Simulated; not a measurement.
**Electron–phonon scattering in LaSi3Ir (I4mm)**

Aim: how strongly do electrons couple to phonons in LaSi3Ir (I4mm), and what resistivity does that give?

Method: DFT PBEsol, scalar-relativistic, plane waves, PAW.

Experimental background.

“Physical properties of noncentrosymmetric superconductor LaIrSi3: A muSR study” (2014, arxiv:1407.6680) reports for LaIrSi3, by low-temperature heat capacity fit (arc-melted polycrystal annealed at 900 C): Sommerfeld coefficient γ (normal-state electronic heat capacity coefficient) 4.6 ± 0.02 mJ/(mol K²).

### Step 1. Starting point

Symmetry: I4mm, No. 107, tetragonal system. Conventional cell: a = 4.278 Å, b = 4.278 Å, c = 9.830 Å, α = 90.00°, β = 90.00°, γ = 90.00°. Nearest to La lie 12 Si at 3.15 to 3.34 Å and 5 Ir at 3.39 Å. Nearest to Si lie 2 Ir at 2.38 Å and 6 Si at 2.60 to 3.03 Å and 4 La at 3.17 to 3.34 Å. Nearest to Si lie 1 Ir at 2.40 Å and 4 Si at 2.60 Å and 4 La at 3.15 Å. Nearest to Ir lie 5 Si at 2.38 to 2.40 Å and 5 La at 3.39 Å. Farther neighbours are not listed.

As a file:

```cif
data_structure
_symmetry_space_group_name_H-M 'I4mm'
_symmetry_Int_Tables_number 107
_cell_length_a 4.2780
_cell_length_b 4.2780
_cell_length_c 9.8300
_cell_angle_alpha 90.000
_cell_angle_beta 90.000
_cell_angle_gamma 90.000
_cell_volume 179.90
loop_
_atom_site_label
_atom_site_type_symbol
_atom_site_symmetry_multiplicity
_atom_site_Wyckoff_symbol
_atom_site_fract_x
_atom_site_fract_y
_atom_site_fract_z
_atom_site_occupancy
La1 La 2 a 0.00000 0.00000 0.00000 1
Si1 Si 4 b 0.00000 0.50000 0.26150 1
Si2 Si 2 a 0.00000 0.00000 0.41120 1
Ir1 Ir 2 a 0.50000 0.50000 0.15530 1
```

### Step 2. Relaxing cell and atoms

Lattice constant and positions set the bands and the force constants, so the cell is relaxed first.

File input.yaml:

```yaml
crystal:
  lattice:
    - [-2.139, 2.139, 4.915]
    - [2.139, -2.139, 4.915]
    - [2.139, 2.139, -4.915]
  atoms:
    - { symbol: La, position: [0.0, 0.0, 0.0] }
    - { symbol: Si, position: [0.7615, 0.2615, 0.5] }
    - { symbol: Si, position: [0.2615, 0.7615, 0.5] }
    - { symbol: Si, position: [0.4112, 0.4112, 0.0] }
    - { symbol: Ir, position: [0.6553, 0.6553, 0.0] }
kpoints:
  mp_grid: { grid: [8, 8, 8] }
hamiltonian:
  xc: pbesol
scf:
  occupations: { method: gaussian, width: 0.1 }
output:
  forces: true
  stress: true
  eigenvalues: true
relax:
  adjacent_minimum: "off"
  f_tol: 0.005
  max_steps: 80
  cell: { stress_tol: 0.05 }
```

Command:

```bash
dft run input.yaml --threads 16 --pin off --max-ram 61440MiB --backend cuda --events-out ev --progress --plain --runs-dir out
```

Numbers of over 12 decimals in the logs are rounded to 6 here.

The program printed:

```text
Engine: dft, aarch64-unknown-linux-gnu
Pseudopotentials: kind: paw
Pseudopotential: La, paw, valence charge 11, recommended cutoff 420 eV (normal), La.paw
Pseudopotential: Si, paw, valence charge 4, recommended cutoff 420 eV (normal), Si.paw
Pseudopotential: Ir, paw, valence charge 17, recommended cutoff 420 eV (normal), Ir.paw
Functional definition: PBEsol
  exchange = pbesol_x
  correlation = pbesol_c
[...]
Crystal: 5 atoms, lattice volume = 89.951 Å³
Basis set: ecut = 420 eV, 1753 PW (Γ), exchange–correlation on 80×80×80 points (8 copies of the dense FFT grid, shifted against one another)
Bands: 25, of which v1, the nominal top of the filled ones, is band 20 counted from 1 (19 counted from 0)
Symmetry: 8 space group operations
Space group: I4mm (ITA 107), of the structure as read, at distance tolerance 4.5e-5 Å
k-points: 59 of 512 (time reversal used)
Non-local potential: La, projectors of the file, l = 0: 3, l = 1: 2, l = 2: 2, l = 3: 3
Non-local potential: Si, projectors of the file, l = 0: 2, l = 1: 2, l = 2: 2
Non-local potential: Ir, projectors of the file, l = 0: 3, l = 1: 2, l = 2: 2, l = 3: 1
PAW form: soft (Blöchl's): semilocal exchange-correlation on the pseudo side does not see the compensation charge
PAW frozen core: La, regenerated for the run's functional, and the local potential with it (the file was generated under x = pbe(κ = 0.804, μ = 0.219515), c = pbe(β = 0.066725))
PAW frozen core: Si, regenerated for the run's functional, and the local potential with it (the file was generated under x = pbe(κ = 0.804, μ = 0.219515), c = pbe(β = 0.066725))
PAW frozen core: Ir, regenerated for the run's functional, and the local potential with it (the file was generated under x = pbe(κ = 0.804, μ = 0.219515), c = pbe(β = 0.066725))
PAW one-centre angular grid: La, 590 points (default); XC on 64 Gauss nodes
PAW one-centre angular grid: Si, 110 points (default); XC on 64 Gauss nodes
PAW one-centre angular grid: Ir, 590 points (default); XC on 64 Gauss nodes
Initial density: superposition of atomic densities (neutral atoms: chi_scale 0, normalization atom), corrected by the library's trained network
Initial wavefunctions: pseudopotential atomic-orbital guess
[...]
Functional: x = pbesol(κ = 0.804, μ = 0.123457), c = pbesol(β = 0.046)
SCF iter   1: F=—  HF=-19829.359571 eV  |F-HF|=—  |Δ(HF+E_count)|=         —  Δρ=4.08e-3  dr2=1.88e-2  ethr=1.77e-3  ⟨swp⟩=5.4  Hψ=6768  notcnv=0
preconditioner: auto → Kerker (q_TF=auto, 2.384 Å⁻¹)  [metal: Δε(μ)=0.042 eV  Ē_g=8.533 eV  σ=0.100 eV  W_gap=0.24  n_scr=14 (ndim 8)  ℏωp=21.4 eV  f_vac=0.000  D(μ)=2.05/eV (n_scr^D=10)]
SCF iter   2: F=—  HF=-19829.358004 eV  |F-HF|=—  |Δ(HF+E_count)|=   1.57e-3  Δρ=2.32e-3  dr2=5.89e-3  ethr=4.70e-5  ⟨swp⟩=2.5  Hψ=2682  notcnv=0
[...]
SCF iter   7: F=-19829.356990 eV  HF=-19829.356990 eV  |F-HF|=4.17e-9  |Δ(HF+E_count)|=   3.05e-8  Δρ=2.52e-6  dr2=9.07e-9  ethr=2.50e-10  ⟨swp⟩=6.6  Hψ=8050  notcnv=0
SCF 1 converged in 7 iterations: F = -19829.356990 eV  dr2 = 9.07e-9
  greatest PAW one-centre occupation: 1.000 electrons in one spin orbital (limit 2), on the Ir atom at site 4 (counted from 0), in its partial waves of l = 0
relax step   1: F+E_penalty+E_count = -19829.35698957 eV  Δ(F+E_penalty+E_count) = +0.000e0 eV  max|allowed force component| = 3.190e-1 eV/Å  Δτ_max = 0.0000 Å  P = -1.566 GPa  Ω = 89.951 Å³  (7 SCF iters, dr2 threshold 1.00e-7 eV, accepted)
[...]
Crystal: 5 atoms, lattice volume = 88.406 Å³
Basis set: ecut = 420 eV, 1713 PW (Γ), exchange–correlation on 80×80×80 points (8 copies of the dense FFT grid, shifted against one another)
[...]
iter 1 solved again at ethr=5.62e-5 eV; its pass at ethr=3.10e-3 eV (dr2=2.25e-2 eV) is discarded
SCF iter   1: F=—  HF=-19829.371154 eV  |F-HF|=—  |Δ(HF+E_count)|=         —  Δρ=2.85e-3  dr2=2.26e-2  ethr=5.62e-5  ⟨swp⟩=1.0  Hψ=9647  notcnv=0
preconditioner: auto → Kerker (q_TF=auto, 2.390 Å⁻¹)  [metal: Δε(μ)=0.041 eV  Ē_g=8.615 eV  σ=0.100 eV  W_gap=0.23  n_scr=14 (ndim 8)  ℏωp=21.6 eV  f_vac=0.000  D(μ)=1.95/eV (n_scr^D=10)]
[...]
SCF 2 converged in 6 iterations: F = -19829.365995 eV  dr2 = 2.83e-8
relax step   2: F+E_penalty+E_count = -19829.36599454 eV  Δ(F+E_penalty+E_count) = -9.005e-3 eV  max|allowed force component| = 1.374e-1 eV/Å  Δτ_max = 0.0256 Å  P = +0.736 GPa  Ω = 88.406 Å³  energy of the carried Pulay correction = +2.819e-4 eV  (6 SCF iters, dr2 threshold 5.00e-7 eV, accepted)
[...]
SCF 3 converged in 5 iterations: F = -19829.367824 eV  dr2 = 2.49e-7
relax step   3: F+E_penalty+E_count = -19829.36782443 eV  Δ(F+E_penalty+E_count) = -1.830e-3 eV  max|allowed force component| = 3.792e-2 eV/Å  Δτ_max = 0.0162 Å  P = +0.073 GPa  Ω = 88.766 Å³  energy of the carried Pulay correction = +2.158e-4 eV  (5 SCF iters, dr2 threshold 5.00e-7 eV, accepted)
[...]
relax step   4: F+E_penalty+E_count = -19829.36798324 eV  Δ(F+E_penalty+E_count) = -1.588e-4 eV  max|allowed force component| = 1.598e-2 eV/Å  Δτ_max = 0.0035 Å  P = -0.042 GPa  Ω = 88.840 Å³  energy of the carried Pulay correction = +2.022e-4 eV  (5 SCF iters, dr2 threshold 9.03e-8 eV, accepted)
[...]
relax step   5: F+E_penalty+E_count = -19829.36801618 eV  Δ(F+E_penalty+E_count) = -3.294e-5 eV  max|allowed force component| = 4.622e-3 eV/Å  Δτ_max = 0.0009 Å  P = +0.001 GPa  Ω = 88.829 Å³  energy of the carried Pulay correction = +2.042e-4 eV  (5 SCF iters, dr2 threshold 1.60e-8 eV, accepted)
[...]
SCF iter   3: F=—  HF=-19829.367821 eV  |F-HF|=—  |Δ(HF+E_count)|=   4.20e-9  Δρ=1.30e-6  dr2=1.95e-9  ethr=2.85e-11  ⟨swp⟩=2.0  Hψ=2614  notcnv=0
SCF iter   4: F=—  HF=-19829.367821 eV  |F-HF|=—  |Δ(HF+E_count)|=  2.00e-10  Δρ=3.01e-7  dr2=8.72e-11  ethr=4.87e-12  ⟨swp⟩=2.0  Hψ=1977  notcnv=0
SCF iter   5: F=-19829.367821 eV  HF=-19829.367821 eV  |F-HF|=3.64e-12  |Δ(HF+E_count)|=  1.46e-11  Δρ=7.64e-8  dr2=9.81e-12  ethr=1.00e-12  ⟨swp⟩=6.1  Hψ=6261  notcnv=0
SCF 6 converged in 5 iterations: F = -19829.367821 eV  dr2 = 9.81e-12
relax step   6: F+E_penalty+E_count = -19829.36782132 eV  Δ(F+E_penalty+E_count) = +1.949e-4 eV  max|allowed force component| = 4.598e-3 eV/Å  Δτ_max = 0.0000 Å  P = +0.000 GPa  Ω = 88.829 Å³  stress off target by 1.75e-4 GPa  SCF on the basis re-selected at this cell (its energy is not comparable with the rows above)  (5 SCF iters)
basis re-selected at this cell: Δ(F+E_penalty+E_count) = +1.949e-4 eV, ΔP = -0.001 GPa vs the last step (what re-selecting the basis moved, of the pressure what is left beyond the Pulay correction that the steps carried, after the strain that the cell walked since its last selection, with what the two solves' SCF thresholds leave and, on support functions, any second-order correction that the steps lacked; it is no m [...]
SCF converged after 5 iterations
Free energy (F): -19829.367821 eV
Harris-Foulkes:  -19829.367821 eV  (|F-HF|=3.64e-12)
Internal energy: -19829.357794 eV  (E = F + TS)
E sigma→0 (E₀):  -19829.362808 eV
Entropy (-TS):   -0.010027 eV (-2.005 meV/atom)
Fermi energy:    13.627123 eV
--- Per-component energies (eV) ---
  E_band       = -203.492463
  E_kinetic    = 944.088651
  E_local      = -2482.752417  (includes V_loc(G=0)·N_el)
  E_nonlocal   = 249.740935
  E_hartree    = 993.631290
  E_xc         = -574.123004
  E_vxc        = -594.303905  (∫ρ·V_xc dr)
  E_paw        = -15914.500487  (= ΣΔE_a)
  E_vpaw       = -307.528391  (= ΣTr[D̂ρ^β])
  E_aug_tail   = 0.000087  (compensation charges beyond the density's cutoff)
  E_ewald      = -3045.972326
  E_core_change = 0.529476  (= ΣΔE_core)
  E_smearing   = -0.010027  (= −TS)
  E_closure    = -0.000000  (closes the sum)
  Σ components = -19829.367821   (vs F -19829.367821, Δ=0.00e0)
--- Forces (eV/Å), atoms counted from 1 ---
  atom   1  La    -0.00000000     0.00000000    -0.00080369
  atom   2  Si     0.00000000    -0.00000000    -0.00117916
  atom   3  Si    -0.00000000     0.00000000    -0.00117916
  atom   4  Si     0.00000000    -0.00000000     0.00459807
  atom   5  Ir    -0.00000000     0.00000000    -0.00143480
  max |Σ_I F_I| component: 1.27e-6 eV/Å
--- Stress (GPa, compression-positive) ---
        0.000175       0.000000       0.000000
        0.000000       0.000175      -0.000000
        0.000000       0.000000      -0.000093
  P = ⅓ Tr σ = 0.0001 GPa (0.001 kbar)
--- Band table (eV; the first three rows and the last of 59) ---
  k-point 0: bands = [... 16 lower, 10.8326, 11.9501, 11.9501, 13.7383, 13.7383, 14.8492, 15.5762, 15.8125, ... 1 higher]
  k-point 1: bands = [... 16 lower, 10.7793, 12.1157, 12.1394, 12.5987, 13.4862, 15.0222, 15.7444, 15.8954, ... 1 higher]
  k-point 2: bands = [... 16 lower, 11.2670, 11.5466, 12.0895, 12.5265, 14.1307, 15.4576, 15.7722, 15.8858, ... 1 higher]
  k-point 58: bands = [... 16 lower, 11.1167, 11.3646, 13.2542, 14.3064, 14.3064, 15.0685, 15.0962, 15.6027, ... 1 higher]
--- Relaxed structure (5 steps of the walk, 5 accepted, 1 SCFs on fresh bases) ---
  F+E_penalty+E_count = -19829.36782132 eV   max|allowed force component| = 4.598e-3 eV/Å   (the final SCF, on the basis selected at the relaxed cell)
  cell:  # Å, volume = 88.8291 Å³
    - [-2.127333, 2.127333, 4.907093]
    - [2.127333, -2.127333, 4.907093]
    - [2.127333, 2.127333, -4.907093]
  atoms:
    - { symbol: La, position: [-0.00125088, -0.00125088, 0] }
    - { symbol: Si, position: [0.762420, 0.262420, 0.500000] }
    - { symbol: Si, position: [0.262420, 0.762420, 0.500000] }
    - { symbol: Si, position: [0.412291, 0.412291, 0] }
    - { symbol: Ir, position: [0.653620, 0.653620, 0] }
```

Wall time 5.3 s (1 × NVIDIA GB200 with 16 threads of Arm Neoverse V2, shared host); peak memory 1.2 GiB.

Relaxation path:

```csv
step,energy less that of the first step (eV),largest force component (eV/Å),pressure (GPa),volume (Å³)
1,0.0000,0.3190,-1.57,89.95
2,-0.0090,0.1374,0.74,88.41
3,-0.0108,0.0379,0.07,88.77
4,-0.0110,0.0160,-0.04,88.84
5,-0.0110,0.0046,0.00,88.83
6*,-0.0108,0.0046,0.00,88.83
```

Relaxation steps marked * repeat the geometry before them on a plane-wave basis chosen anew for their cell, so energy and pressure can jump there.

Forces are held to the 8 operations that the run works with; a distortion that breaks them can't arise in this run.

```csv
"conventional cell, symmetrised",before,after,change
a (Å),4.278,4.255,-0.5 %
b (Å),4.278,4.255,-0.5 %
c (Å),9.830,9.814,-0.2 %
volume (Å³/atom),17.99,17.77,-1.2 %
```

The atoms that moved most (Å, as changes of fractional coordinates times the final cell):

```csv
atom,dx,dy,dz,length
Ir5,0.000,0.000,-0.016,0.016
La1,0.000,0.000,-0.012,0.012
Si4,0.000,0.000,0.011,0.011
Si2,0.000,0.000,0.009,0.009
Si3,0.000,0.000,0.009,0.009
```

Final coordinates:

```cif
data_structure
_symmetry_space_group_name_H-M 'P 1'
_symmetry_Int_Tables_number 1
_cell_length_a 5.7559
_cell_length_b 5.7559
_cell_length_c 5.7559
_cell_angle_alpha 136.619
_cell_angle_beta 136.619
_cell_angle_gamma 63.024
_cell_volume 88.83
loop_
_atom_site_label
_atom_site_type_symbol
_atom_site_fract_x
_atom_site_fract_y
_atom_site_fract_z
_atom_site_occupancy
La1 La 0.99875 0.99875 0.00000 1
Si2 Si 0.76242 0.26242 0.50000 1
Si3 Si 0.26242 0.76242 0.50000 1
Si4 Si 0.41229 0.41229 0.00000 1
Ir5 Ir 0.65362 0.65362 0.00000 1
```

Numbers from this step:

- pressure: 8.58e-5 GPa
- volume per atom: 17.77 Å³
- metallic on mesh: yes
- gap on the k-mesh: 0 eV

The largest force is now 0.0046 eV/Å and the largest stress component 1.8e-4 GPa.

### Step 3. Relaxing tightly for phonons

Residual forces and stress shift phonon frequencies, so the cell is relaxed again, with tight thresholds and the mesh and smearing of this input.

File input.yaml:

```yaml
crystal:
  lattice:
    - [-2.1273328926, 2.1273328926, 4.9070929438]
    - [2.1273328926, -2.1273328926, 4.9070929438]
    - [2.1273328926, 2.1273328926, -4.9070929438]
  atoms:
    - { symbol: La, position: [-0.0012508805, -0.0012508805, 0.0] }
    - { symbol: Si, position: [0.7624199274, 0.2624199274, 0.5] }
    - { symbol: Si, position: [0.2624199274, 0.7624199274, 0.5] }
    - { symbol: Si, position: [0.4122908797, 0.4122908797, 0.0] }
    - { symbol: Ir, position: [0.653620146, 0.653620146, 0.0] }
kpoints:
  mp_grid: { grid: [10, 10, 10] }
hamiltonian:
  xc: pbesol
scf:
  occupations: { method: methfessel_paxton, width: 0.2 }
output:
  forces: true
  stress: true
  eigenvalues: true
relax:
  adjacent_minimum: "off"
  f_tol: 0.001
  max_steps: 60
  cell: { stress_tol: 0.01 }
```

The program printed:

```text
[the first part of the log is left out]
  E_core_change = 0.529476  (= ΣΔE_core)
  E_smearing   = -0.002209  (= −TS)
  E_closure    = 0.000000  (closes the sum)
  Σ components = -19829.363234   (vs F -19829.363234, Δ=0.00e0)
--- Forces (eV/Å), atoms counted from 1 ---
  atom   1  La     0.00000000    -0.00000000     0.00068077
  atom   2  Si     0.00000000    -0.00000000    -0.00031947
  atom   3  Si    -0.00000000     0.00000000    -0.00031947
  atom   4  Si    -0.00000000     0.00000000     0.00074190
[...]
--- Band table (eV; the first three rows and the last of 102) ---
[...]
--- Relaxed structure (3 steps of the walk, 3 accepted, 1 SCFs on fresh bases) ---
[...]
cell:  # Å, volume = 88.8104 Å³
    - [-2.127360, 2.127360, 4.905936]
    - [2.127360, -2.127360, 4.905936]
    - [2.127360, 2.127360, -4.905936]
  atoms:
    - { symbol: La, position: [-0.00124513, -0.00124513, 0] }
    - { symbol: Si, position: [0.762377, 0.262377, 0.5] }
    - { symbol: Si, position: [0.262377, 0.762377, 0.5] }
    - { symbol: Si, position: [0.412335, 0.412335, 0] }
    - { symbol: Ir, position: [0.653657, 0.653657, 0] }
[key lines of the parts left out:]
P = ⅓ Tr σ = 0.0001 GPa (0.001 kbar)
```

It took 4.3 s on 1 × NVIDIA GB200 with 16 threads; peak memory 1.1 GiB; 13 s of CPU time.

Little changed from the start: no atom moved by 0.005 Å and no cell edge by 0.1 %.

This step gave:

| Item | Value |
| --- | --- |
| pressure | 1.12e-4 GPa |
| volume per atom | 17.76 Å³ |

The largest force is now 7.8e-4 eV/Å and the largest stress component 0.0056 GPa, small enough for phonons.

(Continued in part 2 of 3.)

[Logs are printed without paths, hosts, clocks, repeated set-up lines and the standing remarks that a program may print on its own settings, such as how far it seeks lower states.]

[Hosts, paths, dates, database ids (printed as entryN), source tags and the programs' standing remarks are cut or masked in the printed files.]
